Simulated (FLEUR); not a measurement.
# Magnetic state of Cu2O (Cuprite) from several starts, part 2 of 2

A self-consistent run ends on one state, which hangs on the start. Several orders of Cu2O (Cuprite) are started in FLEUR and their energies compared.

FLEUR MaX-R8.1; PBEsol; all-electron FLAPW, Dirac cores, scalar-relativistic bands.

So far. Step 2 (Start 1: ferro ++++): After 23 cycles the seed has died away: no moment is left.

The database entry behind the starting cell differs from later determinations by our own check (0.1 to 0.3 % short, probably kX units), so it need not match the best structure at ambient conditions.

### 3. Run 2 (antiferro ++--)

Reversing part of the moments tests the sign of the couplings between them.

Contents of inp.xml:

```
<?xml version="1.0" encoding="UTF-8" standalone="no"?>
<fleurInput fleurInputVersion="0.39">
   <comment>
      Cu2O
   </comment>
   <calculationSetup>
      <cutoffs Kmax="4.4" Gmax="13.2" GmaxXC="13.2" numbands="0"/>
      <scfLoop itmax="130" minDistance="0.00002" maxIterBroyd="15" imix="Anderson" alpha="0.05" precondParam="0.0" spinf="2.0" sdNocoIR="T"/>
      <coreElectrons ctail="T" frcor="F" kcrel="0" coretail_lmax="0"/>
      <xcFunctional name="PBEs" relativisticCorrections="F"/>
      <magnetism jspins="2"/>
      <soc l_soc="F" theta="0.0" phi="0.0" spav="F"/>
      <expertModes spex="0" secvar="F"/>
      <geometryOptimization l_f="F" forcealpha="1.0" forcemix="BFGS" epsdisp="0.00001" epsforce="0.00001"/>
      <ldaU l_linMix="F" mixParam="0.05" spinf="1.0"/>
   </calculationSetup>
   <cell>
      <bzIntegration valenceElectrons="56.0" mode="hist" fermiSmearingEnergy="0.00183747">
         <kPointListSelection listName="default-1"/>
         <xi:include xmlns:xi="http://www.w3.org/2001/XInclude" href="kpts.xml"> </xi:include>
      </bzIntegration>
      <xi:include xmlns:xi="http://www.w3.org/2001/XInclude" href="sym.xml"> </xi:include>
      <bulkLattice scale="1.0">
         <bravaisMatrix>
            <row-1>    8.0502332907959993     0.0000000000000000     0.0000000000000000</row-1>
            <row-2>    0.0000000000000000     8.0502332907959993     0.0000000000000000</row-2>
            <row-3>    0.0000000000000000     0.0000000000000000     8.0502332907959993</row-3>
         </bravaisMatrix>
      </bulkLattice>
   </cell>
   <atomSpecies>
      <species name="Copper (Cu1.000" element="Cu" atomicNumber="29">
         <mtSphere radius="2.17" gridPoints="717" logIncrement="0.017"/>
         <atomicCutoffs lmax="8" lnonsphr="6"/>
         <electronConfig flipSpins="F">
            <coreConfig>(1s1/2) (2s1/2) (2p1/2) (2p3/2) (3s1/2) (3p1/2) (3p3/2)</coreConfig>
            <valenceConfig>(4s1/2) (3d3/2) (3d5/2)</valenceConfig>
            <stateOccupation state="(4s1/2)" spinUp="1.0" spinDown="0.0"/>
         </electronConfig>
         <energyParameters s="4" p="4" d="3" f="4"/>
      </species>
      <species name="Copper (Cu-1.000" element="Cu" atomicNumber="29">
         <mtSphere radius="2.17" gridPoints="717" logIncrement="0.017"/>
         <atomicCutoffs lmax="8" lnonsphr="6"/>
         <electronConfig flipSpins="F">
            <coreConfig>(1s1/2) (2s1/2) (2p1/2) (2p3/2) (3s1/2) (3p1/2) (3p3/2)</coreConfig>
            <valenceConfig>(4s1/2) (3d3/2) (3d5/2)</valenceConfig>
            <stateOccupation state="(4s1/2)" spinUp="0.0" spinDown="1.0"/>
         </electronConfig>
         <energyParameters s="4" p="4" d="3" f="4"/>
      </species>
      <species name="Oxygen (O)" element="O" atomicNumber="8">
         <mtSphere radius="1.23" gridPoints="407" logIncrement="0.026"/>
         <atomicCutoffs lmax="6" lnonsphr="4"/>
         <electronConfig flipSpins="F">
            <coreConfig>(1s1/2)</coreConfig>
            <valenceConfig>(2s1/2) (2p1/2) (2p3/2)</valenceConfig>
            <stateOccupation state="(2p1/2)" spinUp="0.666667" spinDown="0.666667"/>
            <stateOccupation state="(2p3/2)" spinUp="1.333333" spinDown="1.333333"/>
         </electronConfig>
         <energyParameters s="2" p="2" d="3" f="4"/>
      </species>
   </atomSpecies>
   <atomGroups>
      <atomGroup species="Copper (Cu1.000">
         <relPos label="                   1">.0000000000 .0000000000 .0000000000</relPos>
         <relPos label="                   2">.0000000000 1.000/2.000 1.000/2.000</relPos>
         <force calculate="T" relaxXYZ="TTT"/>
      </atomGroup>
      <atomGroup species="Copper (Cu-1.000">
         <relPos label="                   3">1.000/2.000 1.000/2.000 .0000000000</relPos>
         <relPos label="                   4">1.000/2.000 .0000000000 1.000/2.000</relPos>
         <force calculate="T" relaxXYZ="TTT"/>
      </atomGroup>
      <atomGroup species="Oxygen (O)">
         <relPos label="                   5">-1.000/4.000 -1.000/4.000 -1.000/4.000</relPos>
         <relPos label="                   6">1.000/4.000 1.000/4.000 1.000/4.000</relPos>
         <force calculate="T" relaxXYZ="TTT"/>
      </atomGroup>
   </atomGroups>
   <output dos="F" band="F" slice="F">
      <bandDOS minEnergy="-.5*Htr" maxEnergy="0.5*Htr" sigma="0.015" storeEVData="T"/>
      <plotting iplot="0" polar="F">
         <plot TwoD="T" vec1="  1.0  0.0  0.0" vec2="  0.0  1.0  0.0" vec3="  0.0  0.0  1.0" zero="  0.0  0.0  0.0" file="plot"/>
      </plotting>
      <moessbauerParams electricFieldGradient="F" isomerShift="F" coreHyperfine="F" valenceHyperfine="F"/>
   </output>
</fleurInput>
```

Contents of crystal.txt:

```
Cu2O
&input film=F cartesian=F /
4.26000000000  0.00000000000  0.00000000000
0.00000000000  4.26000000000  0.00000000000
0.00000000000  0.00000000000  4.26000000000
1.8897261246
1.0 1.0 1.0

6
29 0.25000000000  0.25000000000  0.25000000000 : 1.000
29 0.25000000000  0.75000000000  0.75000000000 : 1.000
29 0.75000000000  0.75000000000  0.25000000000 : -1.000
29 0.75000000000  0.25000000000  0.75000000000 : -1.000
8 0.00000000000  0.00000000000  0.00000000000
8 0.50000000000  0.50000000000  0.50000000000

&kpt div1=6 div2=6 div3=6 gamma=T /
```

Run with:

```console
$ OMP_NUM_THREADS=1 inpgen -f crystal.txt > inpgen.log  # inp.xml is then edited as shown
$ OMP_NUM_THREADS=1 mpirun -n 4 fleur_MPI > fleur.log
```

Log:

```text
[banner, memory and clock lines left out]
Welcome to FLEUR        (www.flapw.de)
      MaX-Release 8.1          (www.max-centre.eu)

 ========== k-point set info ==========
 Selected k-point list: default-1
 k-point list type: mesh
 6 x 6 x 6
 Number of k points: 52

 ------------Calculation Setup---------------------------
 Number of PE/node        :            4
 Number of OMP-threads    :            1
 k-points in parallel     :            4
 pe's per k-point         :            1
 No of k-point loops      :           13
 Eigenvalue solver        :       lapack
 Number of basis functions:          768
 Approximate size of matrices (H+S) per k-point:         0.009 GB
 Iteration:     1   Distance:      37.83116439 me/bohr^3
 Iteration:     2   Distance:      28.13332386 me/bohr^3
 Iteration:     3   Distance:      13.78657368 me/bohr^3
 Iteration:     4   Distance:      11.37327489 me/bohr^3
 Iteration:     5   Distance:      10.55261397 me/bohr^3
 Iteration:     6   Distance:       2.61331967 me/bohr^3
 Iteration:     7   Distance:       1.55783276 me/bohr^3
 Iteration:     8   Distance:       1.72148233 me/bohr^3
 Iteration:     9   Distance:       1.12461813 me/bohr^3
 Iteration:    10   Distance:       1.52083244 me/bohr^3
 Iteration:    11   Distance:       0.10555871 me/bohr^3
 Iteration:    12   Distance:       0.06219783 me/bohr^3
 Iteration:    13   Distance:       0.01817269 me/bohr^3
 Iteration:    14   Distance:       0.00457607 me/bohr^3
 Iteration:    15   Distance:       0.00429437 me/bohr^3
 Iteration:    16   Distance:       0.00321651 me/bohr^3
 Iteration:    17   Distance:       0.00134569 me/bohr^3
 Iteration:    18   Distance:       0.00055374 me/bohr^3
 Iteration:    19   Distance:       0.00034863 me/bohr^3
 Iteration:    20   Distance:       0.00024673 me/bohr^3
 Iteration:    21   Distance:       0.00010409 me/bohr^3
 Iteration:    22   Distance:       0.00012475 me/bohr^3
 Iteration:    23   Distance:       0.00000631 me/bohr^3

 ********************************************************************
 Run finished successfully
 Stop message:
   all done
 ********************************************************************

--- out.xml (last complete iteration) ---
<iteration numberForCurrentRun="   23" overallNumber="   23">
         [... left out ...]
         <bandgap value="0.4606420675" units="eV"/>
         <sumValenceSingleParticleEnergies value="3.0113240134" units="Htr"/>
         <FermiEnergy value="0.2190902102" units="Htr"/>
         <valenceDensity>
            <mtCharges spin="1">
               <mtCharge atomType="1" total="4.8986051" s="0.1811583" p="0.1300342" d="4.5609408" f="0.0186316"/>
               <mtCharge atomType="2" total="4.8986052" s="0.1811583" p="0.1300343" d="4.5609408" f="0.0186316"/>
               <mtCharge atomType="3" total="1.8900022" s="0.5872438" p="1.2986626" d="0.0036542" f="0.0003757"/>
            </mtCharges>
            <mtCharges spin="2">
               <mtCharge atomType="1" total="4.8986051" s="0.1811583" p="0.1300343" d="4.5609408" f="0.0186316"/>
               <mtCharge atomType="2" total="4.8986052" s="0.1811583" p="0.1300343" d="4.5609408" f="0.0186316"/>
               <mtCharge atomType="3" total="1.8900022" s="0.5872438" p="1.2986626" d="0.0036542" f="0.0003757"/>
            </mtCharges>
            <spinDependentCharge spin="1" total="28.0000000" interstitial="4.6255750" mtSpheres="23.3744250"/>
            <spinDependentCharge spin="2" total="28.0000000" interstitial="4.6255750" mtSpheres="23.3744250"/>
            <totalCharge value="56.0000000000"/>
         </valenceDensity>
         [... left out ...]
         <magneticMomentsInMTSpheres units="muBohr">
            <globalMagMoment atomType="1" vec="0.00000   0.00000   0.00000"/>
            <localMagMoment atomType="1" vec="0.00000   0.00000   0.00000"/>
            <globalMagMoment atomType="2" vec="0.00000   0.00000   0.00000"/>
            <localMagMoment atomType="2" vec="0.00000   0.00000   0.00000"/>
            <globalMagMoment atomType="3" vec="0.00000   0.00000   0.00000"/>
            <localMagMoment atomType="3" vec="0.00000   0.00000   0.00000"/>
         </magneticMomentsInMTSpheres>
         [... left out ...]
         <totalEnergy value="    -6764.6870912205" units="Htr">
            <sumOfEigenvalues value="    -3865.2299155687">
               <coreElectrons value="-3868.2412395821"/>
               <valenceElectrons value="3.0113240134"/>
            </sumOfEigenvalues>
            <densityCoulombPotentialIntegral value="-10373.6972821062"/>
            <densityEffectivePotentialIntegral value="-10742.5741887818"/>
            <chargeDenXCDenIntegral value="-281.5318999451"/>
            <FockExchangeEnergyValence value="0.0000000000"/>
            <FockExchangeEnergyCore value="0.0000000000"/>
         [... left out ...]
            <tkbTimesEntropy value="0.0000052236"/>
            <freeEnergy value="-6764.6870964441"/>
            <extrapolationTo0K value="-6764.6870938323"/>
         </totalEnergy>
         <densityConvergence units="me/bohr^3">
            <chargeDensity spin="1" distance="0.0000041799"/>
            <chargeDensity spin="2" distance="0.0000042048"/>
            <overallChargeDensity distance="0.0000055182"/>
            <spinDensity distance="0.0000063130"/>
         </densityConvergence>
      </iteration>
```

It took 2 min on 4 MPI ranks of AMD EPYC 7R43, shared host; peak memory 0.41 GiB; 8 min of CPU time.

The spin moment in the muffin-tin sphere vanishes on all atoms.

Read from the output:

* free energy: -184076.5134 eV
* program's band gap on this mesh (in a metal only a level spacing): 0.4606 eV
* final state: non-magnetic

It ends in the same state without moments as the first start; the 9.5e-6 meV a seeded atom between them is numerical noise.

### 4. Start 3: no spin polarisation

A spinless run gives the zero against which the gain from the moments is read.

Changes to inp.xml since step 3:

```diff
@@ -10,3 +10,3 @@
       <xcFunctional name="PBEs" relativisticCorrections="F"/>
-      <magnetism jspins="2"/>
+      <magnetism jspins="1"/>
       <soc l_soc="F" theta="0.0" phi="0.0" spav="F"/>
@@ -31,3 +31,3 @@
    <atomSpecies>
-      <species name="Copper (Cu1.000" element="Cu" atomicNumber="29">
+      <species name="Copper (Cu)" element="Cu" atomicNumber="29">
          <mtSphere radius="2.17" gridPoints="717" logIncrement="0.017"/>
@@ -37,13 +37,3 @@
             <valenceConfig>(4s1/2) (3d3/2) (3d5/2)</valenceConfig>
-            <stateOccupation state="(4s1/2)" spinUp="1.0" spinDown="0.0"/>
-         </electronConfig>
-         <energyParameters s="4" p="4" d="3" f="4"/>
-      </species>
-      <species name="Copper (Cu-1.000" element="Cu" atomicNumber="29">
-         <mtSphere radius="2.17" gridPoints="717" logIncrement="0.017"/>
-         <atomicCutoffs lmax="8" lnonsphr="6"/>
-         <electronConfig flipSpins="F">
-            <coreConfig>(1s1/2) (2s1/2) (2p1/2) (2p3/2) (3s1/2) (3p1/2) (3p3/2)</coreConfig>
-            <valenceConfig>(4s1/2) (3d3/2) (3d5/2)</valenceConfig>
-            <stateOccupation state="(4s1/2)" spinUp="0.0" spinDown="1.0"/>
+            <stateOccupation state="(4s1/2)" spinUp="0.500000" spinDown="0.500000"/>
          </electronConfig>
@@ -64,8 +54,5 @@
    <atomGroups>
-      <atomGroup species="Copper (Cu1.000">
+      <atomGroup species="Copper (Cu)">
          <relPos label="                   1">.0000000000 .0000000000 .0000000000</relPos>
          <relPos label="                   2">.0000000000 1.000/2.000 1.000/2.000</relPos>
-         <force calculate="T" relaxXYZ="TTT"/>
-      </atomGroup>
-      <atomGroup species="Copper (Cu-1.000">
          <relPos label="                   3">1.000/2.000 1.000/2.000 .0000000000</relPos>
```

Contents of crystal.txt:

```
Cu2O
&input film=F cartesian=F /
4.26000000000  0.00000000000  0.00000000000
0.00000000000  4.26000000000  0.00000000000
0.00000000000  0.00000000000  4.26000000000
1.8897261246
1.0 1.0 1.0

6
29 0.25000000000  0.25000000000  0.25000000000
29 0.25000000000  0.75000000000  0.75000000000
29 0.75000000000  0.75000000000  0.25000000000
29 0.75000000000  0.25000000000  0.75000000000
8 0.00000000000  0.00000000000  0.00000000000
8 0.50000000000  0.50000000000  0.50000000000

&kpt div1=6 div2=6 div3=6 gamma=T /
```

Log:

```text
[banner, memory and clock lines left out]
Welcome to FLEUR        (www.flapw.de)
      MaX-Release 8.1          (www.max-centre.eu)

 ========== k-point set info ==========
 Selected k-point list: default-1
 k-point list type: mesh
 6 x 6 x 6
 Number of k points: 20

 [... set-up left out ...]
 Iteration:     1   Distance:      37.97955031 me/bohr^3
 Iteration:     2   Distance:      28.20052546 me/bohr^3
 Iteration:     3   Distance:      13.84357414 me/bohr^3
 Iteration:     4   Distance:      11.40090229 me/bohr^3
 Iteration:     5   Distance:      10.46737564 me/bohr^3
[...]
<FermiEnergy value="0.2190902039" units="Htr"/>
         [... left out ...]
         <totalEnergy value="    -6764.6870912088" units="Htr">
            <sumOfEigenvalues value="    -3865.2299166853">
               <coreElectrons value="-3868.2412402388"/>
               <valenceElectrons value="3.0113235535"/>
            </sumOfEigenvalues>
         [... left out ...]
            <freeEnergy value="-6764.6870964324"/>
            <extrapolationTo0K value="-6764.6870938206"/>
         </totalEnergy>
         <densityConvergence units="me/bohr^3">
            <chargeDensity spin="1" distance="0.0000050838"/>
         </densityConvergence>
      </iteration>
```

The job ended after 23 s (4 MPI ranks; peak memory 0.31 GiB; 93 s of CPU time).

Read from the output:

```yaml
free_energy: -184076.5134 eV
program_s_band_gap_on_this_mesh_in_a_metal_only_a_level_spacing: 0.4606 eV
final_state: non-magnetic (no spin polarisation)
```

It ends in the same state without moments as the first start; the 8.9e-5 meV a seeded atom between them is numerical noise.

### 5. Ranking

Free energies are divided by the number of seeded atoms.

Orders:

```
               start   final state  typed order kept  energy over the lowest (meV a seeded atom)  largest sphere moment (μB)  net moment (μB a primitive cell)  mesh matched  CPU time (s)
          ferro ++++  non-magnetic                no                                           0                           0                                 0           yes         194.2
      antiferro ++--  non-magnetic                no                                           0                           0                                 0           yes         478.3
no spin polarisation  non-magnetic                 -                                     8.91e-5                           0                                 0           yes         92.86
```

### 6. Outcome

* lowest state found: non-magnetic (typed ferro ++++)
* largest site spin moment: 0 μB

In words: The lowest state carries no moment above 0.15 μB, and no start kept one. Only 3 starts were tried; other patterns of signs, canted and longer-period orders were not. With 4 seeded atoms in the first cell, sign patterns within that cell may remain untried.

[Logs and program files are shortened in this print: banners, set-up blocks, solver, clock and traceback lines can be left out without a mark of their own.]

[Logs are printed without paths, hosts, clocks, repeated set-up lines and the standing remarks that a program may print on its own settings, such as how far it seeks lower states.]

[Hosts, paths, dates, database ids (printed as entryN), source tags and the programs' standing remarks are cut or masked in the printed files.]

[Where a cell is said to come from a database of computed structures, the database is the Materials Project.]
